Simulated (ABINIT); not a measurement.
# A GW chain in ABINIT: CsSnBr3 (Pm-3m), part 2 of 3

How does a plane-wave GW calculation on CsSnBr3 (Pm-3m) run from the first input to the gap?

ABINIT 10.8.3; PBE and many-body steps on it, plane waves. Known limits of the many-body steps: not at the basis limit; screening runs away on this mesh; no spin-orbit coupling; coarse k mesh.

So far. Step 2 (Ground state): The gap is direct, at (0.500, 0.500, 0.500).

## Step 3: Bands along the symmetry lines

Level of this step: DFT, PBE, plane waves, norm-conserving pseudopotentials (ABINIT).

Levels along a band path, at the cheap level, show where the edges lie and whether the meshes to come will hold them.

run.abi reads:

```
acell 3*1.0 Angstrom
rprim 
  5.839005610000 0.000000000000 0.000000000000
  0.000000000000 5.839005610000 0.000000000000
  0.000000000000 0.000000000000 5.839005610000
ntypat 3
znucl 55 50 35
natom 5
typat 1 2 3 3 3
xred 
  0.000000000000 0.000000000000 0.000000000000
  0.500000000000 0.500000000000 0.500000000000
  0.500000000000 0.000000000000 0.500000000000
  0.500000000000 0.500000000000 0.000000000000
  0.000000000000 0.500000000000 0.500000000000
pp_dirpath "pseudos"
pseudos "Cs.upf, Sn.upf, Br.upf"
ecut 38
iscf -2
irdden 1
kptopt 0
nkpt 50
kpt 
  0.00000000 0.00000000 0.00000000
  0.00000000 0.06250000 0.00000000
  0.00000000 0.12500000 0.00000000
  0.00000000 0.18750000 0.00000000
  0.00000000 0.25000000 0.00000000
  0.00000000 0.31250000 0.00000000
  0.00000000 0.37500000 0.00000000
  0.00000000 0.43750000 0.00000000
  0.00000000 0.50000000 0.00000000
  0.06250000 0.50000000 0.00000000
  0.12500000 0.50000000 0.00000000
  0.18750000 0.50000000 0.00000000
  0.25000000 0.50000000 0.00000000
  0.31250000 0.50000000 0.00000000
  0.37500000 0.50000000 0.00000000
  0.43750000 0.50000000 0.00000000
  0.50000000 0.50000000 0.00000000
  0.43750000 0.43750000 0.00000000
  0.37500000 0.37500000 0.00000000
  0.31250000 0.31250000 0.00000000
  0.25000000 0.25000000 0.00000000
  0.18750000 0.18750000 0.00000000
  0.12500000 0.12500000 0.00000000
  0.06250000 0.06250000 0.00000000
  0.00000000 0.00000000 0.00000000
  0.06250000 0.06250000 0.06250000
  0.12500000 0.12500000 0.12500000
  0.18750000 0.18750000 0.18750000
  0.25000000 0.25000000 0.25000000
  0.31250000 0.31250000 0.31250000
  0.37500000 0.37500000 0.37500000
  0.43750000 0.43750000 0.43750000
  0.50000000 0.50000000 0.50000000
  0.43750000 0.50000000 0.43750000
  0.37500000 0.50000000 0.37500000
  0.31250000 0.50000000 0.31250000
  0.25000000 0.50000000 0.25000000
  0.18750000 0.50000000 0.18750000
  0.12500000 0.50000000 0.12500000
  0.06250000 0.50000000 0.06250000
  0.00000000 0.50000000 0.00000000
  0.50000000 0.50000000 0.50000000
  0.50000000 0.50000000 0.43750000
  0.50000000 0.50000000 0.37500000
  0.50000000 0.50000000 0.31250000
  0.50000000 0.50000000 0.25000000
  0.50000000 0.50000000 0.18750000
  0.50000000 0.50000000 0.12500000
  0.50000000 0.50000000 0.06250000
  0.50000000 0.50000000 0.00000000
istwfk *1
nband 48
nbdbuf 2
tolwfr 1e-08
nstep 40
prtwf 0
prtvol 0
indata_prefix "in"
outdata_prefix "out"
tmpdata_prefix "tmp"
```

Command:

```
$ OMP_NUM_THREADS=1 mpirun -n 8 abinit run.abi > log
```

Numbers of over 12 decimals in the logs are rounded to 6 here.

The log of the run:

```text
.Version 10.8.3 of ABINIT. v10.8.2 released Aug 2026.

 Symmetries : space group Pm -3 m (#221); Bravais cP (primitive cubic)
[... echo of the input left out ...]
== DATASET  1 ==================================================================
-   mpi_nproc: 8, omp_nthreads: 1 (-1 if OMP is not activated)

--- !DatasetInfo
iteration_state: {dtset: 1, }
dimensions: {natom: 5, nkpt: 50, mband: 48, nsppol: 1, nspinor: 1, nspden: 1, mpw: 15155, }
cutoff_energies: {ecut:  38.0, pawecutdg:  -1.0, }
electrons: {nelect:   8.20000000E+01, charge:   0.00000000E+00, occopt:   1.00000000E+00, tsmear:   1.00000000E-02, }

 Real(R)+Recip(G) space primitive vectors, cartesian coordinates (Bohr,Bohr^-1):
 R(1)= 11.0341215  0.0000000  0.0000000  G(1)=  0.0906280  0.0000000  0.0000000
 R(2)=  0.0000000 11.0341215  0.0000000  G(2)=  0.0000000  0.0906280  0.0000000
 R(3)=  0.0000000  0.0000000 11.0341215  G(3)=  0.0000000  0.0000000  0.0906280
 Unit cell volume ucvol=  1.3434245E+03 bohr^3
 Angles (23,13,12)=  9.00000000E+01  9.00000000E+01  9.00000000E+01 degrees

 getcut: wavevector=  0.0000  0.0000  0.0000  ngfft=  64  64  64
         ecut(hartree)=     38.000   => boxcut(ratio)=   2.09019

--- Pseudopotential description ------------------------------------------------
- Cs Generated using ONCVPSP code by D. R. Hamann
- 55.00000   9.00000  171031                  znucl, zion, pspdat
12 -101130 3 -1 2414                          pspcod,pspxc,lmax,lloc,mmax
     nproj     2     2     2     2
  pspatm : epsatm=   22.81663564
         --- l  ekb(1:nproj) -->
             0    6.176104    0.756334
             1    6.263084    0.786397
             2    3.737592    0.906929
[...]
pspatm: atomic psp has been read  and splines computed

- Sn Generated using ONCVPSP code by D. R. Hamann
- 50.00000  22.00000  171031                  znucl, zion, pspdat
12 -101130 2 -1 1628                          pspcod,pspxc,lmax,lloc,mmax
     nproj     2     2     2     0
  pspatm : epsatm=   27.31087254
         --- l  ekb(1:nproj) -->
[...]
pspatm: atomic psp has been read  and splines computed

- Br Generated using ONCVPSP code by D. R. Hamann
- 35.00000  17.00000  171031                  znucl, zion, pspdat
12 -101130 2 -1 1098                          pspcod,pspxc,lmax,lloc,mmax
     nproj     2     2     2     0
  pspatm : epsatm=   32.00824270
         --- l  ekb(1:nproj) -->
[...]
pspatm: atomic psp has been read  and splines computed

--------------------------------------------------------------------------------

================================================================================
 prteigrs : about to open file out_EIG
 Non-SCF case, kpt    1 (  0.00000  0.00000  0.00000), residuals and eigenvalues=
  5.31E-09  1.81E-09  2.85E-09  4.48E-09  3.45E-09  3.71E-09  4.49E-09  2.70E-09
[...]
Non-SCF case, kpt   49 (  0.50000  0.50000  0.06250), residuals and eigenvalues=
[...]
Non-SCF case, kpt   50 (  0.50000  0.50000  0.00000), residuals and eigenvalues=
[...]
-1.2832E-02 -1.1077E-02 -1.1077E-02  1.6119E-02  7.2390E-02  1.4586E-01
  1.4586E-01  2.5261E-01  2.7007E-01  2.8605E-01  2.8994E-01  3.0365E-01

--- !ResultsGS
iteration_state: {dtset: 1, }
comment   : Summary of ground state results
lattice_vectors:
- [ 11.0341215,   0.0000000,   0.0000000, ]
- [  0.0000000,  11.0341215,   0.0000000, ]
- [  0.0000000,   0.0000000,  11.0341215, ]
lattice_lengths: [  11.03412,   11.03412,   11.03412, ]
lattice_angles: [ 90.000,  90.000,  90.000, ] # degrees, (23, 13, 12)
lattice_volume:   1.3434245E+03
convergence: {deltae:  0.000E+00, res2:  0.000E+00, residm:  9.994E-09, diffor:  0.000E+00, }
etotal    :  -6.51293809E+02
entropy   :   0.00000000E+00
fermie    :   1.08042186E-01
cartesian_stress_tensor: null
pressure_GPa: null
xred      :
- [  0.0000E+00,   0.0000E+00,   0.0000E+00, Cs]
- [  5.0000E-01,   5.0000E-01,   5.0000E-01, Sn]
- [  5.0000E-01,   0.0000E+00,   5.0000E-01, Br]
- [  5.0000E-01,   5.0000E-01,   0.0000E+00, Br]
- [  0.0000E+00,   5.0000E-01,   5.0000E-01, Br]
cartesian_forces: null
force_length_stats: {min: null, max: null, mean: null, }

 Integrated electronic density in atomic spheres:
 ------------------------------------------------
 Atom  Sphere_radius  Integrated_density
[...]
================================================================================

 ----iterations are completed or convergence reached----

 Mean square residual over all n,k,spin=   60.891E-10; max=  99.936E-10
 reduced coordinates (array xred) for    5 atoms
[...]
0.500000000000      0.500000000000      0.000000000000
       0.000000000000      0.500000000000      0.500000000000

 cartesian coordinates (angstrom) at end:
    1      0.000000     0.000000     0.000000
    2      2.919503     2.919503     2.919503
    3      2.919503     0.000000     2.919503
    4      2.919503     2.919503     0.000000
    5      0.000000     2.919503     2.919503
 length scales=  1.889726125908  1.889726125908  1.889726125908 bohr
              =  1.000000000000  1.000000000000  1.000000000000 angstroms
 prteigrs : about to open file out_EIG
 Eigenvalues (hartree) for nkpt=  50  k points:
 kpt#   1, nband= 48, wtk=  1.00000, kpt=  0.0000  0.0000  0.0000 (reduced coord)
[...]
kpt#   2, nband= 48, wtk=  1.00000, kpt=  0.0000  0.0625  0.0000 (reduced coord)
[...]
kpt#   3, nband= 48, wtk=  1.00000, kpt=  0.0000  0.1250  0.0000 (reduced coord)
[...]
kpt#  49, nband= 48, wtk=  1.00000, kpt=  0.5000  0.5000  0.0625 (reduced coord)
[...]
kpt#  50, nband= 48, wtk=  1.00000, kpt=  0.5000  0.5000  0.0000 (reduced coord)
[...]
-0.07484   -0.03716   -0.01306   -0.01283   -0.01283   -0.01108   -0.01108    0.01612
   0.07239    0.14586    0.14586    0.25261    0.27007    0.28605    0.28994    0.30365

== END DATASET(S) ==============================================================
================================================================================

 -outvars: echo values of variables after computation  --------
            nband          48
             nkpt          50
          spgroup         221
 [... the other variables as echoed above ...]

 Calculation completed.
```

The job ended after 3.3 min (8 MPI ranks of Intel Xeon Platinum 8488C (Sapphire Rapids), shared host; peak memory 1.4 GiB).

This step gave:

- gap: 0.5029 eV
- k of the valence top: 0.5, 0.5, 0.5
- k of the conduction bottom: 0.5, 0.5, 0.5
- least direct gap: 0.5029 eV

The gap is 0.503 eV, as in the run before at this level.

Electronic bands along the path, in eV, zero at the top of the highest filled band:

| point | band 38 | band 39 | band 40 | band 41 | band 42 | band 43 | band 44 | band 45 |
| --- | --- | --- | --- | --- | --- | --- | --- | --- |
| Γ | -2.99 | -2.86 | -2.86 | -2.86 | 2.26 | 3.30 | 3.30 | 3.95 |
| halfway | -3.05 | -2.92 | -2.92 | -2.75 | 2.83 | 3.22 | 3.69 | 3.76 |
| X | -3.12 | -2.97 | -2.97 | -1.99 | 1.49 | 3.69 | 4.33 | 4.34 |
| halfway | -3.10 | -3.03 | -2.72 | -1.72 | 1.26 | 2.80 | 4.08 | 4.15 |
| M | -3.24 | -3.24 | -2.50 | -0.97 | 1.03 | 1.03 | 3.93 | 4.41 |
| halfway | -3.03 | -2.98 | -2.75 | -2.56 | 2.85 | 2.97 | 3.43 | 4.02 |
| Γ | -2.99 | -2.86 | -2.86 | -2.86 | 2.26 | 3.30 | 3.30 | 3.95 |
| halfway | -2.77 | -2.77 | -2.75 | -2.43 | 2.61 | 2.61 | 2.88 | 3.72 |
| R | -2.49 | -2.49 | -2.49 | 0.00 | 0.50 | 0.50 | 0.50 | 3.75 |
| halfway | -2.84 | -2.78 | -2.67 | -1.53 | 1.02 | 2.43 | 2.70 | 4.06 |
| X | -3.12 | -2.97 | -2.97 | -1.99 | 1.49 | 3.69 | 4.33 | 4.34 |
| jump to R | -2.49 | -2.49 | -2.49 | 0.00 | 0.50 | 0.50 | 0.50 | 3.75 |
| halfway | -2.77 | -2.77 | -2.50 | -0.79 | 0.77 | 0.77 | 2.40 | 4.19 |
| M | -3.24 | -3.24 | -2.50 | -0.97 | 1.03 | 1.03 | 3.93 | 4.41 |

## Step 4: Empty states on the mesh, 2×2×2 mesh, 209 bands

The sums over transitions need many empty states on a uniform mesh; this step solves for them.

run.abi reads:

```
acell 3*1.0 Angstrom
rprim 
  5.839005610000 0.000000000000 0.000000000000
  0.000000000000 5.839005610000 0.000000000000
  0.000000000000 0.000000000000 5.839005610000
ntypat 3
znucl 55 50 35
natom 5
typat 1 2 3 3 3
xred 
  0.000000000000 0.000000000000 0.000000000000
  0.500000000000 0.500000000000 0.500000000000
  0.500000000000 0.000000000000 0.500000000000
  0.500000000000 0.500000000000 0.000000000000
  0.000000000000 0.500000000000 0.500000000000
pp_dirpath "pseudos"
pseudos "Cs.upf, Sn.upf, Br.upf"
ecut 38
ngkpt 2 2 2
nshiftk 1
shiftk 0 0 0
kptopt 1
chksymbreak 0
iscf -2
irdden 1
istwfk *1
nband 209
nbdbuf 18
tolwfr 1e-09
nstep 60
prtvol 0
indata_prefix "in"
outdata_prefix "out"
tmpdata_prefix "tmp"
```

The log of the run:

```text
.Version 10.8.3 of ABINIT. v10.8.2 released Aug 2026.

 Symmetries : space group Pm -3 m (#221); Bravais cP (primitive cubic)
[... echo of the input left out ...]
== DATASET  1 ==================================================================
-   mpi_nproc: 8, omp_nthreads: 1 (-1 if OMP is not activated)
-    --> not optimal distribution: autoparal keyword recommended in input file <--

--- !DatasetInfo
iteration_state: {dtset: 1, }
dimensions: {natom: 5, nkpt: 4, mband: 209, nsppol: 1, nspinor: 1, nspden: 1, mpw: 15155, }
cutoff_energies: {ecut:  38.0, pawecutdg:  -1.0, }
electrons: {nelect:   8.20000000E+01, charge:   0.00000000E+00, occopt:   1.00000000E+00, tsmear:   1.00000000E-02, }

 Real(R)+Recip(G) space primitive vectors, cartesian coordinates (Bohr,Bohr^-1):
 R(1)= 11.0341215  0.0000000  0.0000000  G(1)=  0.0906280  0.0000000  0.0000000
 R(2)=  0.0000000 11.0341215  0.0000000  G(2)=  0.0000000  0.0906280  0.0000000
 R(3)=  0.0000000  0.0000000 11.0341215  G(3)=  0.0000000  0.0000000  0.0906280
 Unit cell volume ucvol=  1.3434245E+03 bohr^3
 Angles (23,13,12)=  9.00000000E+01  9.00000000E+01  9.00000000E+01 degrees

 getcut: wavevector=  0.0000  0.0000  0.0000  ngfft=  64  64  64
         ecut(hartree)=     38.000   => boxcut(ratio)=   2.09019

--- Pseudopotential description ------------------------------------------------
- Cs Generated using ONCVPSP code by D. R. Hamann
- 55.00000   9.00000  171031                  znucl, zion, pspdat
12 -101130 3 -1 2414                          pspcod,pspxc,lmax,lloc,mmax
     nproj     2     2     2     2
  pspatm : epsatm=   22.81663564
         --- l  ekb(1:nproj) -->
             0    6.176104    0.756334
             1    6.263084    0.786397
             2    3.737592    0.906929
[...]
pspatm: atomic psp has been read  and splines computed

- Sn Generated using ONCVPSP code by D. R. Hamann
- 50.00000  22.00000  171031                  znucl, zion, pspdat
12 -101130 2 -1 1628                          pspcod,pspxc,lmax,lloc,mmax
     nproj     2     2     2     0
  pspatm : epsatm=   27.31087254
         --- l  ekb(1:nproj) -->
[...]
pspatm: atomic psp has been read  and splines computed

- Br Generated using ONCVPSP code by D. R. Hamann
- 35.00000  17.00000  171031                  znucl, zion, pspdat
12 -101130 2 -1 1098                          pspcod,pspxc,lmax,lloc,mmax
     nproj     2     2     2     0
  pspatm : epsatm=   32.00824270
         --- l  ekb(1:nproj) -->
[...]
pspatm: atomic psp has been read  and splines computed

--------------------------------------------------------------------------------

================================================================================
 prteigrs : about to open file out_EIG
 Non-SCF case, kpt    1 (  0.00000  0.00000  0.00000), residuals and eigenvalues=
  6.42E-10  2.86E-10  3.64E-10  7.57E-10  3.18E-10  3.67E-10  3.56E-10  3.72E-10
  4.14E-10  4.24E-10  3.12E-10  3.79E-10  4.41E-10  2.81E-10  3.63E-10  4.50E-10
  4.19E-10  2.88E-10  3.68E-10  8.39E-10  5.05E-10  7.59E-10  1.31E-10  3.24E-10
[...]
1.37E-04
 -4.6808E+00 -3.0553E+00 -3.0553E+00 -3.0553E+00 -2.1458E+00 -2.1458E+00
 -2.1458E+00 -2.1442E+00 -2.1442E+00 -2.1442E+00 -2.1442E+00 -2.1442E+00
 -2.1442E+00 -2.1397E+00 -2.1397E+00 -2.1397E+00 -2.1397E+00 -2.1397E+00
[...]
1.6229E+00  1.6583E+00  1.6583E+00  1.6583E+00  1.7136E+00  1.7136E+00
  1.7136E+00  1.7325E+00  1.7564E+00  1.7567E+00  1.7577E+00  1.7616E+00
  1.7629E+00  1.7680E+00  1.7697E+00  1.7712E+00  1.7720E+00
 prteigrs : prtvol=0 or 1, do not print more k-points.

--- !ResultsGS
iteration_state: {dtset: 1, }
comment   : Summary of ground state results
lattice_vectors:
- [ 11.0341215,   0.0000000,   0.0000000, ]
- [  0.0000000,  11.0341215,   0.0000000, ]
- [  0.0000000,   0.0000000,  11.0341215, ]
lattice_lengths: [  11.03412,   11.03412,   11.03412, ]
lattice_angles: [ 90.000,  90.000,  90.000, ] # degrees, (23, 13, 12)
lattice_volume:   1.3434245E+03
convergence: {deltae:  0.000E+00, res2:  0.000E+00, residm:  9.985E-10, diffor:  0.000E+00, }
etotal    :  -6.51293809E+02
entropy   :   0.00000000E+00
fermie    :   1.08042186E-01
cartesian_stress_tensor: null
pressure_GPa: null
xred      :
- [  0.0000E+00,   0.0000E+00,   0.0000E+00, Cs]
- [  5.0000E-01,   5.0000E-01,   5.0000E-01, Sn]
- [  5.0000E-01,   0.0000E+00,   5.0000E-01, Br]
- [  5.0000E-01,   5.0000E-01,   0.0000E+00, Br]
- [  0.0000E+00,   5.0000E-01,   5.0000E-01, Br]
cartesian_forces: null
force_length_stats: {min: null, max: null, mean: null, }

 Integrated electronic density in atomic spheres:
 ------------------------------------------------
 Atom  Sphere_radius  Integrated_density
[...]
================================================================================

 ----iterations are completed or convergence reached----

 Mean square residual over all n,k,spin=   50.760E-11; max=  99.854E-11
 reduced coordinates (array xred) for    5 atoms
[...]
0.500000000000      0.500000000000      0.000000000000
       0.000000000000      0.500000000000      0.500000000000

 cartesian coordinates (angstrom) at end:
    1      0.000000     0.000000     0.000000
    2      2.919503     2.919503     2.919503
    3      2.919503     0.000000     2.919503
    4      2.919503     2.919503     0.000000
    5      0.000000     2.919503     2.919503
 length scales=  1.889726125908  1.889726125908  1.889726125908 bohr
              =  1.000000000000  1.000000000000  1.000000000000 angstroms
 prteigrs : about to open file out_EIG
 Eigenvalues (hartree) for nkpt=   4  k points:
 kpt#   1, nband=209, wtk=  0.12500, kpt=  0.0000  0.0000  0.0000 (reduced coord)
[...]
1.62289    1.65832    1.65832    1.65832    1.71362    1.71362    1.71363    1.73251
   1.75642    1.75668    1.75774    1.76165    1.76289    1.76796    1.76972    1.77117
   1.77198
 prteigrs : prtvol=0 or 1, do not print more k-points.

== END DATASET(S) ==============================================================
================================================================================

 -outvars: echo values of variables after computation  --------
            nband         209
             nkpt           4
          spgroup         221
 [... the other variables as echoed above ...]

 Calculation completed.
```

The job ended after 3.8 min (8 MPI ranks; peak memory 0.96 GiB; 30 min of CPU time).

This step gave:

| Item | Value |
| --- | --- |
| gap | 0.5029 eV |
| k of the valence top | 0.5, 0.5, 0.5 |
| k of the conduction bottom | 0.5, 0.5, 0.5 |
| least direct gap | 0.5029 eV |
| k points computed | 4 |
| lowest point of the top converged band, above the valence top | 41.22 eV |

On this mesh the gap is 0.503 eV.

## Step 5: Screening, 2×2×2 mesh, 191 bands, screening to 108.8 eV

The RPA dielectric matrix is built and inverted for each q.

This step: RPA screening on PBE, plane waves, norm-conserving pseudopotentials.

run.abi, as its differences from that of step 4:

```diff
@@ -23,10 +23,11 @@
 chksymbreak 0
-iscf -2
-irdden 1
 istwfk *1
-nband 209
-nbdbuf 18
-tolwfr 1e-09
-nstep 60
-prtvol 0
+occopt 1
+irdwfk 1
+optdriver 3
+nband 191
+ecuteps 4
+inclvkb 2
+awtr 1
+symchi 1
 indata_prefix "in"
```

The log of the run:

```text
.Version 10.8.3 of ABINIT. v10.8.2 released Aug 2026.

 Symmetries : space group Pm -3 m (#221); Bravais cP (primitive cubic)
[... echo of the input left out ...]
== DATASET  1 ==================================================================
-   mpi_nproc: 8, omp_nthreads: 1 (-1 if OMP is not activated)

--- !DatasetInfo
iteration_state: {dtset: 1, }
dimensions: {natom: 5, nkpt: 4, mband: 191, nsppol: 1, nspinor: 1, nspden: 1, mpw: 15155, }
cutoff_energies: {ecut:  38.0, pawecutdg:  -1.0, }
electrons: {nelect:   8.20000000E+01, charge:   0.00000000E+00, occopt:   1.00000000E+00, tsmear:   1.00000000E-02, }

 SCREENING: Calculation of the susceptibility and dielectric matrices

 Based on a program developped by R.W. Godby, V. Olevano, G. Onida, and L. Reining.
 Incorporated in ABINIT by V. Olevano, G.-M. Rignanese, and M. Torrent.
.Using double precision arithmetic ; gwpc =  8

[... cell and pseudopotentials left out ...]
--------------------------------------------------------------------------------

 ==== K-mesh for the wavefunctions ====
 Number of points in the irreducible wedge :     4
[... list of points left out ...]
 Together with 48 symmetry operations and time-reversal symmetry
 yields     8 points in the full Brillouin Zone.

 ==== Q-mesh for the screening function ====
 Number of points in the irreducible wedge :     4
[... list of points left out ...]
 Together with 48 symmetry operations and time-reversal symmetry
 yields     8 points in the full Brillouin Zone.

 setmesh: FFT mesh size selected  =    45x   45x   45
          total number of points  =        91125

 vcoul_init : cutoff-mode = AUXILIARY_FUNCTION
 q-points for optical limit:   1
     1)      0.000010    0.000020    0.000030

- screening: taking advantage of time-reversal symmetry
- Maximum band index for partially occupied states nbvw = 41
- Remaining bands to be divided among processors   nbcw = 150
- Number of bands treated by each node ~18

 Number of electrons calculated from density =   82.0000; Expected =   82.0000
 average of density, n =  0.061038
 r_s =    1.5756
 omega_plasma =   23.8317 [eV]

 calculating chi0 at frequencies [eV] :
  1    0.000000E+00    0.000000E+00
  2    0.000000E+00    2.383175E+01

--------------------------------------------------------------------------------
  q-point number  1        q = ( 0.000000, 0.000000, 0.000000) [r.l.u.]
--------------------------------------------------------------------------------
[... chi0 elements left out ...]
 For q-point:  0.000010 0.000020 0.000030
  dielectric constant = 109.1768
  dielectric constant without local fields = 137.8965

  Average fulfillment of the sum rule on Im[epsilon] for q-point    1 :     45.11  [%]
[... wings left out ...]
  q-point number  2        q = ( 0.500000, 0.000000, 0.000000) [r.l.u.]
--------------------------------------------------------------------------------
[... chi0 elements left out ...]
  Average fulfillment of the sum rule on Im[epsilon] for q-point    2 :     49.24  [%]

 [... 2 further q-points ...]
```

The job ended after 1.7 min (8 MPI ranks; peak memory 5.2 GiB; 13 min of CPU time).

Numbers from this step:

* ε∞ with local fields, on this mesh, along the program's q direction: 109.2
* the same without local fields: 137.9
* plasma frequency: 23.83 eV
* plane waves in the screening matrix: 485

Local fields lower ε∞ by 21 %. The value itself is an artefact of the mesh, where one narrow direct gap carries too much weight.

(Continued in part 3 of 3.)

[Paths, hosts, dates, memory and timing lines, banners, echoed tables and standing remarks are left out of the program output.]

[Logs are printed without paths, hosts, clocks, repeated set-up lines and the standing remarks that a program may print on its own settings, such as how far it seeks lower states.]

[Runs of the session that timed out or met a known fault of the program may be left out.]

[Hosts, paths, dates, database ids (printed as entryN), source tags and the programs' standing remarks are cut or masked in the printed files.]

[G0W0 gaps are taken among the corrected bands and points alone; a level outside them can change the order at an edge.]

[Where the unnamed code stands beside ABINIT at settings called matched, ABINIT's density can come from a denser mesh and the files from another edition; pairs whose starting gaps differed by over 0.03 eV were left out, so agreement reads better than it is.]
